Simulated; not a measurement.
# YZn (Fm-3m): a soft mode frozen in

Wanted: the energy along a soft mode of YZn (Fm-3m) and the structure at the end.

Program: an electronic-structure code. Level of theory: DFT PBEsol, scalar-relativistic, plane waves, PAW; PAW set soft_1. Results are calculated unless marked as measured.

## (1) Set-up

It takes space group Fm-3m (No. 225, cubic). The conventional cell has a = 5.830 Å, b = 5.830 Å, c = 5.830 Å, α = 90.00°, β = 90.00°, γ = 90.00°. Nearest to Y lie 6 Zn at 2.91 Å. Nearest to Zn lie 6 Y at 2.91 Å. Farther neighbours are not listed.

## (2) The dispersion

The cell comes from relaxations at this level that are not shown. Stability and thermal properties need the whole zone. Linear response on a 4×4×4 q mesh gives force constants as far as a supercell of that size would.

Input file input.yaml:

```yaml
crystal:
  lattice:
    - [0.0, 2.9149133251, 2.9149133251]
    - [2.9149133251, 0.0, 2.9149133251]
    - [2.9149133251, 2.9149133251, 0.0]
  atoms:
    - { symbol: "Y", position: [0.0, 0.0, 0.0] }
    - { symbol: Zn, position: [0.5, 0.5, 0.5] }
kpoints:
  mp_grid: { grid: [12, 12, 12] }
hamiltonian:
  xc: pbesol
  pseudopotentials: { kind: paw, paw: { folder: soft_1 }, xc_functional: pbe }
scf:
  occupations: { method: methfessel_paxton, width: 0.2 }
output:
  eigenvalues: true
phonons:
  method: dfpt
  qmesh: [4, 4, 4]
  temperatures: { t_max: 1000, t_step: 50 }
  qpath:
    path:
      - [[0.0, 0.0, 0.0], [0.5, 0.0, 0.5], [0.625, 0.25, 0.625]]
      - [[0.375, 0.375, 0.75], [0.0, 0.0, 0.0], [0.5, 0.5, 0.5], [0.5, 0.25, 0.75], [0.5, 0.0, 0.5]]
    npoints: 10
```

Launch:

```bash
$ dft run input.yaml --threads 4 --pin off --max-ram 10240MiB --backend cpu --events-out ev --progress --plain --runs-dir out
```

Numbers of over 12 decimals in the logs are rounded to 6 here.

What it wrote:

```text
Engine: dft, aarch64-unknown-linux-gnu
Pseudopotentials: kind: paw
Pseudopotential: Y, paw, valence charge 11, recommended cutoff 420 eV (normal), soft_1/Y.paw
Pseudopotential: Zn, paw, valence charge 12, recommended cutoff 420 eV (normal), soft_1/Zn.paw
Functional definition: PBEsol
  exchange = pbesol_x
  correlation = pbesol_c
Crystal: 2 atoms, lattice volume = 49.534 Å³
Basis set: ecut = 420 eV, 941 PW (Γ), exchange–correlation on 60×60×60 points (8 copies of the dense FFT grid, shifted against one another)
Bands: 16, of which v1, the nominal top of the filled ones, is band 12 counted from 1 (11 counted from 0)
Symmetry: 48 space group operations
k-points: 72 of 1728
Non-local potential: Y, projectors of the file, l = 0: 3, l = 1: 2, l = 2: 2, l = 3: 1
Non-local potential: Zn, projectors of the file, l = 0: 2, l = 1: 2, l = 2: 3, l = 3: 1
PAW form: soft (Blöchl's): semilocal exchange-correlation on the pseudo side does not see the compensation charge
PAW frozen core: Y, regenerated for the run's functional, and the local potential with it (the file was generated under x = pbe(κ = 0.804, μ = 0.219515), c = pbe(β = 0.066725))
PAW frozen core: Zn, regenerated for the run's functional, and the local potential with it (the file was generated under x = pbe(κ = 0.804, μ = 0.219515), c = pbe(β = 0.066725))
PAW one-centre angular grid: Y, 590 points (default); XC on 64 Gauss nodes
PAW one-centre angular grid: Zn, 590 points (default); XC on 64 Gauss nodes
Initial density: superposition of atomic densities (chi_scale 0.1, normalization cell, long waves kept (reshape's long-wave potential 0.00 eV rms))
Initial wavefunctions: pseudopotential atomic-orbital guess
Functional: x = pbesol(κ = 0.804, μ = 0.123457), c = pbesol(β = 0.046)
SCF iter   1: F=—  HF=-7076.818146 eV  |F-HF|=—  |Δ(HF+E_count)|=         —  Δρ=8.80e-2  dr2=2.95e0  ethr=3.10e-3  ⟨swp⟩=4.9  Hψ=6008  notcnv=0
preconditioner: auto → Kerker (q_TF=auto, 2.401 Å⁻¹)  [metal: Δε(μ)=0.002 eV  Ē_g=11.839 eV  σ=0.200 eV  W_gap=0.01  n_scr=14 (ndim 8)  ℏωp=24.2 eV  f_vac=0.000  D(μ)=2.15/eV (n_scr^D=14)]
SCF iter   2: F=—  HF=-7076.288757 eV  |F-HF|=—  |Δ(HF+E_count)|=   5.29e-1  S|Δr|=    0.00e0  Δρ=3.35e-2  dr2=1.90e-1  ethr=3.10e-3  ⟨swp⟩=2.1  Hψ=2592  notcnv=0  defer=7
SCF iter   3: F=—  HF=-7076.125488 eV  |F-HF|=—  |Δ(HF+E_count)|=   1.63e-1  S|Δr|=    0.00e0  Δρ=1.18e-2  dr2=1.10e-1  ethr=8.25e-4  ⟨swp⟩=2.0  Hψ=2555  notcnv=0  defer=7
SCF iter   4: F=—  HF=-7076.099871 eV  |F-HF|=—  |Δ(HF+E_count)|=   2.56e-2  S|Δr|=    0.00e0  Δρ=6.13e-3  dr2=1.26e-2  ethr=4.76e-4  ⟨swp⟩=2.0  Hψ=2089  notcnv=0  defer=7
SCF iter   5: F=—  HF=-7076.103324 eV  |F-HF|=—  |Δ(HF+E_count)|=   3.45e-3  S|Δr|=    0.00e0  Δρ=2.61e-3  dr2=1.93e-3  ethr=5.47e-5  ⟨swp⟩=2.0  Hψ=1749  notcnv=0  defer=7
SCF iter   6: F=—  HF=-7076.102859 eV  |F-HF|=—  |Δ(HF+E_count)|=   4.64e-4  S|Δr|=    0.00e0  Δρ=3.87e-4  dr2=6.64e-5  ethr=8.38e-6  ⟨swp⟩=2.0  Hψ=2021  notcnv=0  defer=7
SCF iter   7: F=—  HF=-7076.102849 eV  |F-HF|=—  |Δ(HF+E_count)|=   1.01e-5  S|Δr|=    0.00e0  Δρ=1.75e-4  dr2=9.77e-6  ethr=2.89e-7  ⟨swp⟩=1.7  Hψ=1229  notcnv=0  defer=7
SCF iter   8: F=—  HF=-7076.102848 eV  |F-HF|=—  |Δ(HF+E_count)|=   1.35e-6  S|Δr|=    0.00e0  Δρ=1.99e-5  dr2=1.28e-7  ethr=4.25e-8  ⟨swp⟩=2.0  Hψ=1553  notcnv=0  defer=7
SCF iter   9: F=—  HF=-7076.102848 eV  |F-HF|=—  |Δ(HF+E_count)|=   1.71e-7  S|Δr|=    0.00e0  Δρ=8.36e-7  dr2=2.12e-10  ethr=5.56e-10  ⟨swp⟩=2.0  Hψ=1678  notcnv=0  defer=7
SCF iter  10: F=-7076.102848 eV  HF=-7076.102848 eV  |F-HF|=1.82e-12  |Δ(HF+E_count)|=  1.44e-10  S|Δr|=    0.00e0  Δρ=1.58e-7  dr2=7.09e-12  ethr=1.00e-12  ⟨swp⟩=4.5  Hψ=6015  notcnv=0
SCF 1 converged in 10 iterations: F = -7076.102848 eV  dr2 = 7.09e-12
  greatest PAW one-centre occupation: 0.992 electrons in one spin orbital (limit 2), on the Y atom at site 0 (counted from 0), in its partial waves of l = 0
phonons: the bands overlap, so this run is a metal and interpolates without the dipole-dipole term. If the crystal is really an insulator or semiconductor, its LO-TO splitting is missing
NSCF: frozen V_eff on 72 k-points
NSCF: frozen V_eff on 163 k-points
DFPT response loops at q = (0, 0, 0) (fractional): preconditioner auto → Kerker (q_TF=auto, 2.401 Å⁻¹) (partly filled bands, converged f_vac=0.000); β = 1.00, the filter's whole step (`scf.mixing.beta` (0.50) is not read by the response loops under this deck's `scf.mixing.preconditioner`; to damp them name `kerker` or `kerker_dos`, under which they read `scf.mixing.beta`, and type it under 1.00, their step now; both keys bind the ground state too); Broyden in place of MSR1
NSCF: frozen V_eff on 1872 k-points
DFPT response loops at q = (0, 0, 0.25) (fractional): mixed as the last ones told, above
NSCF: frozen V_eff on 952 k-points
DFPT response loops at q = (0, 0, -0.5) (fractional): mixed as the last ones told, above
NSCF: frozen V_eff on 1020 k-points
DFPT response loops at q = (0, 0.25, 0.25) (fractional): mixed as the last ones told, above
NSCF: frozen V_eff on 3456 k-points
DFPT response loops at q = (0, 0.25, -0.5) (fractional): mixed as the last ones told, above
NSCF: frozen V_eff on 1872 k-points
DFPT response loops at q = (0, 0.25, -0.25) (fractional): mixed as the last ones told, above
NSCF: frozen V_eff on 560 k-points
DFPT response loops at q = (0, -0.5, -0.5) (fractional): mixed as the last ones told, above
NSCF: frozen V_eff on 1020 k-points
DFPT response loops at q = (0.25, -0.5, -0.25) (fractional): mixed as the last ones told, above
SCF converged after 10 iterations
Stability not checked: this state was not tested for a lower state beside it, because cold or Methfessel-Paxton smearing, or corrected tetrahedra, fill the levels in a way that the test cannot read (fill_not_monotonic; see scf.lower_state_search)
Free energy (F): -7076.102848 eV
Harris-Foulkes:  -7076.102848 eV  (|F-HF|=1.82e-12)
Internal energy: -7076.103072 eV  (E = F + TS)
E sigma→0 (E₀):  -7076.102904 eV
Entropy (-TS):   0.000224 eV (0.112 meV/atom)
Fermi energy:    9.061016 eV
--- Per-component energies (eV) ---
  E_band       = -95.731896
  E_kinetic    = 463.362308
  E_local      = -2612.870070  (includes V_loc(G=0)·N_el)
  E_nonlocal   = 843.522066
  E_hartree    = 959.716362
  E_xc         = -254.873795
  E_vxc        = -256.023286  (∫ρ·V_xc dr)
  E_paw        = -4620.102003  (= ΣΔE_a)
  E_vpaw       = -453.155302  (= ΣTr[D̂ρ^β])
  E_aug_tail   = -0.000221  (compensation charges beyond the density's cutoff)
  E_ewald      = -1855.803849
  E_core_change = 0.946129  (= ΣΔE_core)
  E_smearing   = 0.000224  (= −TS)
  E_closure    = 0.000000  (closes the sum)
  Σ components = -7076.102848   (vs F -7076.102848, Δ=0.00e0)
--- Band table (eV; the first three rows and the last of 72) ---
  k-point 0: bands = [... 8 lower, 1.8877, 2.4518, 10.7636, 10.7636, 10.7636, 11.8484, 11.8484, 14.1806]
  k-point 1: bands = [... 8 lower, 1.8933, 2.5640, 10.5168, 10.7635, 10.7635, 11.5793, 11.5793, 13.9236]
  k-point 2: bands = [... 8 lower, 1.9086, 2.8944, 9.8596, 10.5139, 10.5139, 11.4122, 11.4122, 13.4758]
  k-point 71: bands = [... 8 lower, 2.0111, 5.2571, 8.4477, 8.4477, 9.0287, 12.9229, 12.9229, 13.2213]
--- Phonons (Γ-DFPT): 2 representative perturbations + reference (Σ response iterations 7) ---
  ASR residual: 1.303e-4 → 0.000e0 eV/Å²; symmetrization residual: 3.740e-6 eV/Å²
  ASR residual per site (eV/Å²): 2.13e-5 1.30e-4
  Γ frequencies (cm⁻¹): 0.00 0.00 0.00 155.59 155.59 155.59
--- Phonons (arbitrary-q DFPT): 8 irreducible q on the 4×4×4 mesh ---
  q = [0.0000, 0.0000, 0.0000] (star 1, of the zone-centre solve; hermiticity 2.23e-6, symmetrization 2.24e-12): -0.00 0.00 0.00 155.59 155.59 155.59
  q = [0.0000, 0.0000, 0.2500] (star 8, 2 solved perturbations on 936 of 1728 k-point pairs; hermiticity 1.64e-6, symmetrization 5.95e-13): 68.07 68.07 70.61 144.65 144.65 147.83
  q = [0.0000, 0.0000, -0.5000] (star 4, 2 solved perturbations on 476 of 1728 k-point pairs; hermiticity 8.82e-14, symmetrization 3.24e-13): 107.22 107.22 112.31 120.31 125.97 125.97
  q = [0.0000, 0.2500, 0.2500] (star 6, 4 solved perturbations in 1608 linear systems a pass and spin channel, the states on 510 of 1728 k-point pairs; hermiticity 3.00e-6, symmetrization 1.96e-13): -41.43 -41.43 105.21 133.13 159.28 159.28
  q = [0.0000, 0.2500, -0.5000] (star 24, 4 solved perturbations in 5328 linear systems a pass and spin channel, the states on 1728 of 1728 k-point pairs; hermiticity 2.77e-6, symmetrization 1.30e-13): 26.00 36.75 40.81 153.94 155.90 163.37
  q = [0.0000, 0.2500, -0.2500] (star 12, 4 solved perturbations in 2892 linear systems a pass and spin channel, the states on 936 of 1728 k-point pairs; hermiticity 1.39e-6, symmetrization 1.95e-13): -61.32 100.50 112.72 130.94 132.77 166.66
  q = [0.0000, -0.5000, -0.5000] (star 3, 4 solved perturbations in 886 linear systems a pass and spin channel, the states on 280 of 1728 k-point pairs; hermiticity 1.51e-6, symmetrization 7.36e-13): -64.07 -64.07 -62.51 167.25 167.25 175.02
  q = [0.2500, -0.5000, -0.2500] (star 6, 4 solved perturbations in 1544 linear systems a pass and spin channel, the states on 510 of 1728 k-point pairs; hermiticity 5.02e-7, symmetrization 2.81e-13): -70.46 -70.46 104.65 123.33 167.30 167.30
  sum rule: each row above includes the acoustic sum rule's correction from the zone centre's row sums; it moved no ω² by more than (0.74 cm⁻¹)²
  mesh force constants: q→R imaginary residual 7.87e-18; ASR residual 1.303e-4 → 0.000e0 eV/Å²; symmetrization residual 6.217e-15 eV/Å²
  interpolated dispersion: 62 rows × 6 modes
  density of states and harmonic sums: on the 20×20×20 q-mesh, interpolated from the force constants of a 4×4×4 supercell (no non-analytic term)
  largest difference from the sums on the solved wave vectors: F 1.08e-1 eV, S 1.40e-4 and C_V 3.29e-5 eV/K
  zero-point energy: 0.036712 eV/cell   skipped modes (ω ≤ 0): 295, of them read as no rigid motion or as one in doubt: 292 (1.117e0 modes/cell left out, lowest -70.46 cm⁻¹)   left out of the sums: 1.86e-1 of the cell's modes: C_V's classical limit lies that fraction below 3 k_B per atom; for a crystal, a wire or a layer, F and S can be off by more, and a phonons.interpolated_qmesh denser along its periods is the remedy for the sampling
```

Run time: 5.8 min. Hardware: 4 threads of Arm Neoverse V1, shared host; peak memory 3.3 GiB.

This step gave:

- volume per atom: 24.77 Å³
- gap on the k-mesh: 0 eV
- sum-rule residual before enforcement: 1.30e-4 eV/Å²
- lowest frequency on the path: -70.48 cm⁻¹
- point group: m-3m
- highest frequency on the path or at a solved wavevector: 175.0 cm⁻¹
- highest optical mode at the zone centre (no LO-TO term): 155.6 cm⁻¹
- lowest optical zone-centre mode: 155.6 cm⁻¹
- lowest mode on the q mesh (acoustic modes at Γ apart): -70.46 cm⁻¹

Frequencies (cm⁻¹) solved at each irreducible wavevector; negative means imaginary. Frequencies by wavevector, by row:

```
q in reciprocal lattice units  star  mode 1  mode 2  mode 3  mode 4  mode 5  mode 6
                        0 0 0     1       0       0       0   155.6   155.6   155.6
                     0 0 0.25     8    68.1    68.1    70.6   144.7   144.7   147.8
                     0 0 -0.5     4   107.2   107.2   112.3   120.3     126     126
                  0 0.25 0.25     6   -41.4   -41.4   105.2   133.1   159.3   159.3
                  0 0.25 -0.5    24      26    36.8    40.8   153.9   155.9   163.4
                 0 0.25 -0.25    12   -61.3   100.5   112.7   130.9   132.8   166.7
                  0 -0.5 -0.5     3   -64.1   -64.1   -62.5   167.2   167.2     175
              0.25 -0.5 -0.25     6   -70.5   -70.5   104.7   123.3   167.3   167.3
```

Interpolated from a 4×4×4 q mesh. Phonon branches along the path, in cm⁻¹:

```
    point  branch 1  branch 2  branch 3  branch 4  branch 5  branch 6
        Γ         0         0         0       156       156       156
  halfway       -41       -41       105       133       159       159
        X       -64       -64       -62       167       167       175
  halfway       -64       -54       -53       164       164       174
        U       -67        18        33       156       157       171
jump to K       -67        18        33       156       157       171
  halfway       -48       101       104       128       137       162
        Γ         0         0         0       156       156       156
  halfway        68        68        71       145       145       148
        L       107       107       112       120       126       126
  halfway        26        26       107       126       158       161
        W       -70       -70       105       123       167       167
  halfway       -68       -66        31       155       166       172
        X       -64       -64       -62       167       167       175
```

The phonon branches as a text plot (rows in cm⁻¹):

```
    170 |         **************                        *********
    160 |*********     ****     *********            ****     *
    149 | **    *          *      ****   ****       **       *
    139 |   *               *** **           **    *        *
    129 |    ***               **              **********  *
    119 |                      *                 **      **
    109 |    ***             ****               ***********
     98 |                    ** *              *  *        *
     88 |   *   *           *    *            *    *
     78 |                   *                *      *
     68 |                  *      **        *       *       *
     57 |  *     *         *               *         *       *
     47 |                           *     *
     37 |                 *               *
     27 | *                          *   *            *
     16 |                 *          *  *
      6 |                *
     -4 |**                          ***
    -14 |  *                        *
    -24 |   *     **     *        **                          *
    -35 |    **         *        *                     *
    -45 |      **       *       *
    -55 |        ****  *       *                        *      *
    -65 |           ***********                          ********
         Γ           X  U|K            Γ         L        W     X
```

Symmetry leaves 8 wavevectors to solve. The lowest mode among them, the acoustic zeros apart, lies at q = (0.25, -0.5, -0.25) and is imaginary, 70.5i cm⁻¹, so the energy falls along it.

## (3) The mode frozen in, largest atomic shift 0 Å

The mode followed lies at q = (0, -0.5, -0.5) with frequency 64.1i cm⁻¹ and is 2-fold degenerate, one of the unstable modes though not the softest. At small amplitude the distorted cell has space group no. 11 by a symmetry search on the positions. The undistorted cell that holds it gives the zero of energy on the same k mesh.

System of this step: YZn. Symmetry: Fm-3m, No. 225, cubic system. The conventional cell has a = 5.830 Å, b = 5.830 Å, c = 5.830 Å, α = 90.00°, β = 90.00°, γ = 90.00°. Y has 6 Zn at 2.91 Å nearest. Zn has 6 Y at 2.91 Å nearest. Farther neighbours are not listed.

input.yaml, the sections that differ from step 2:

```yaml
crystal:
  lattice:
    - [0.0, -2.9149133251, -2.9149133251]
    - [0.0, 2.9149133251, -2.9149133251]
    - [5.8298266502, 0.0, 0.0]
  atoms:
    - { symbol: "Y", position: [0.5, 0.5, 0.5] }
    - { symbol: "Y", position: [0.0, 0.0, 0.0] }
    - { symbol: Zn, position: [0.5, 0.5, 0.0] }
    - { symbol: Zn, position: [0.0, 0.0, 0.5] }
kpoints:
  mp_grid: { grid: [10, 10, 8] }
output:
  forces: true
  stress: true
  eigenvalues: true
# hamiltonian, scf: as in step 2
# phonons: removed
```

What it wrote:

```text
[...]
Crystal: 4 atoms, lattice volume = 99.069 Å³
Basis set: ecut = 420 eV, 1923 PW (Γ), exchange–correlation on 60×60×80 points (8 copies of the dense FFT grid, shifted against one another)
Bands: 28, of which v1, the nominal top of the filled ones, is band 23 counted from 1 (22 counted from 0)
Symmetry: 32 space group operations
[...]
k-points: 105 of 800
[...]
k-point 0: bands = [... 19 lower, 4.7383, 8.2682, 9.1112, 10.7635, 10.7636, 10.7636, 11.6292, 11.6292, ... 1 higher]
  k-point 1: bands = [... 19 lower, 4.6857, 8.1945, 9.1550, 10.6662, 10.7360, 10.7360, 11.3709, 11.4659, ... 1 higher]
  k-point 2: bands = [... 19 lower, 4.4963, 8.1204, 9.2849, 10.4155, 10.4425, 10.6826, 10.6826, 11.1600, ... 1 higher]
  k-point 104: bands = [... 19 lower, 5.2566, 8.4476, 8.4476, 8.4476, 8.4476, 9.0286, 9.0286, 12.9228, ... 1 higher]
[key lines of the parts left out:]
SCF converged after 9 iterations
Free energy (F): -14152.206217 eV
Fermi energy:    9.063146 eV
P = ⅓ Tr σ = -0.0212 GPa (-0.212 kbar)
```

Elapsed: 4.5 s, on 4 threads; peak memory 0.53 GiB; 17 s of CPU time.

Numbers from this step:

```
pressure                         : -0.02125 GPa
energy from the undistorted cell : 0 meV/atom
```

The run ends at a pressure of -0.02 GPa.

## (4) The mode frozen in, largest atomic shift 0.45 Å

The atoms are moved along the unstable eigenvector, the largest shift by 0.45 Å, with the cell fixed.

input.yaml, the sections that differ from step 3:

```yaml
crystal:
  lattice:
    - [0.0, -2.9149133251, -2.9149133251]
    - [0.0, 2.9149133251, -2.9149133251]
    - [5.8298266502, 0.0, 0.0]
  atoms:
    - { symbol: "Y", position: [0.4892275681, 0.5834353714, 0.5] }
    - { symbol: "Y", position: [0.0107724319, -0.0834353714, 0.0] }
    - { symbol: Zn, position: [0.5139780146, 0.3917365317, 0.0] }
    - { symbol: Zn, position: [-0.0139780146, 0.1082634683, 0.5] }
# kpoints, hamiltonian, scf, output: as in step 3
```

What it wrote:

```text
[...]
Crystal: 4 atoms, lattice volume = 99.069 Å³
Basis set: ecut = 420 eV, 1923 PW (Γ), exchange–correlation on 60×60×80 points (8 copies of the dense FFT grid, shifted against one another)
Bands: 28, of which v1, the nominal top of the filled ones, is band 23 counted from 1 (22 counted from 0)
Symmetry: 4 space group operations
[...]
k-points: 260 of 800
[...]
k-point 0: bands = [... 19 lower, 5.0235, 8.1645, 9.1237, 10.1247, 10.5618, 11.0511, 11.1894, 11.5439, ... 1 higher]
  k-point 1: bands = [... 19 lower, 4.9300, 8.1649, 9.1593, 10.0513, 10.5655, 11.0030, 11.0562, 11.4805, ... 1 higher]
  k-point 2: bands = [... 19 lower, 4.6434, 8.2590, 9.2540, 9.8725, 10.4976, 10.5911, 11.1075, 11.2969, ... 1 higher]
  k-point 259: bands = [... 19 lower, 5.2790, 8.4927, 8.4927, 8.7271, 8.7271, 9.2186, 9.2186, 12.3748, ... 1 higher]
[key lines of the parts left out:]
SCF converged after 8 iterations
Free energy (F): -14152.366244 eV
Fermi energy:    9.126366 eV
P = ⅓ Tr σ = -1.6554 GPa (-16.554 kbar)
```

It took 11 s on 4 threads; peak memory 0.77 GiB; 44 s of CPU time.

Numbers from this step:

```yaml
pressure: -1.655 GPa
energy_from_the_undistorted_cell: -39.78 meV/atom
```

The energy, extrapolated to zero smearing, is -39.78 meV/atom against the undistorted cell.

The run ends at a pressure of -1.66 GPa, with forces up to 0.24 eV/Å.

## (5) Energy along the mode, all amplitudes (two of the runs are shown above)

An imaginary frequency means negative curvature, so the energy should fall and then rise again as anharmonic terms take over.

This step gave:

```yaml
depth_at_the_lowest_point_sampled: 39.78 meV/atom
largest_atomic_shift_at_that_point: 0.45 Å
```

Table of energy from the parent by largest atomic shift:

```
largest atomic shift (Å)  energy from the parent (meV/atom)
                   0.000                                  0
                   0.040                             -0.684
                   0.080                              -2.73
                   0.140                              -8.16
                   0.220                              -18.1
                   0.320                              -30.3
                   0.450                              -39.8
                   0.600                              -34.4
```

Displacement at unit largest shift by atom:

```
atom  x (Å)  y (Å)  z (Å)  size
  Y1   0.00   0.61  -0.47  0.77
  Y2   0.00  -0.61   0.47  0.77
 Zn3   0.00  -0.79   0.61  1.00
 Zn4   0.00   0.79  -0.61  1.00
```

The lowest of the steps tried is at 0.45 Å, 39.8 meV/atom below the parent; the bottom of the well need not coincide with a step.

(Part 1 of 3 ends here.)

[Logs are printed without paths, hosts, clocks, repeated set-up lines and the standing remarks that a program may print on its own settings, such as how far it seeks lower states.]

[Hosts, paths, dates, database ids (printed as entryN), source tags and the programs' standing remarks are cut or masked in the printed files.]
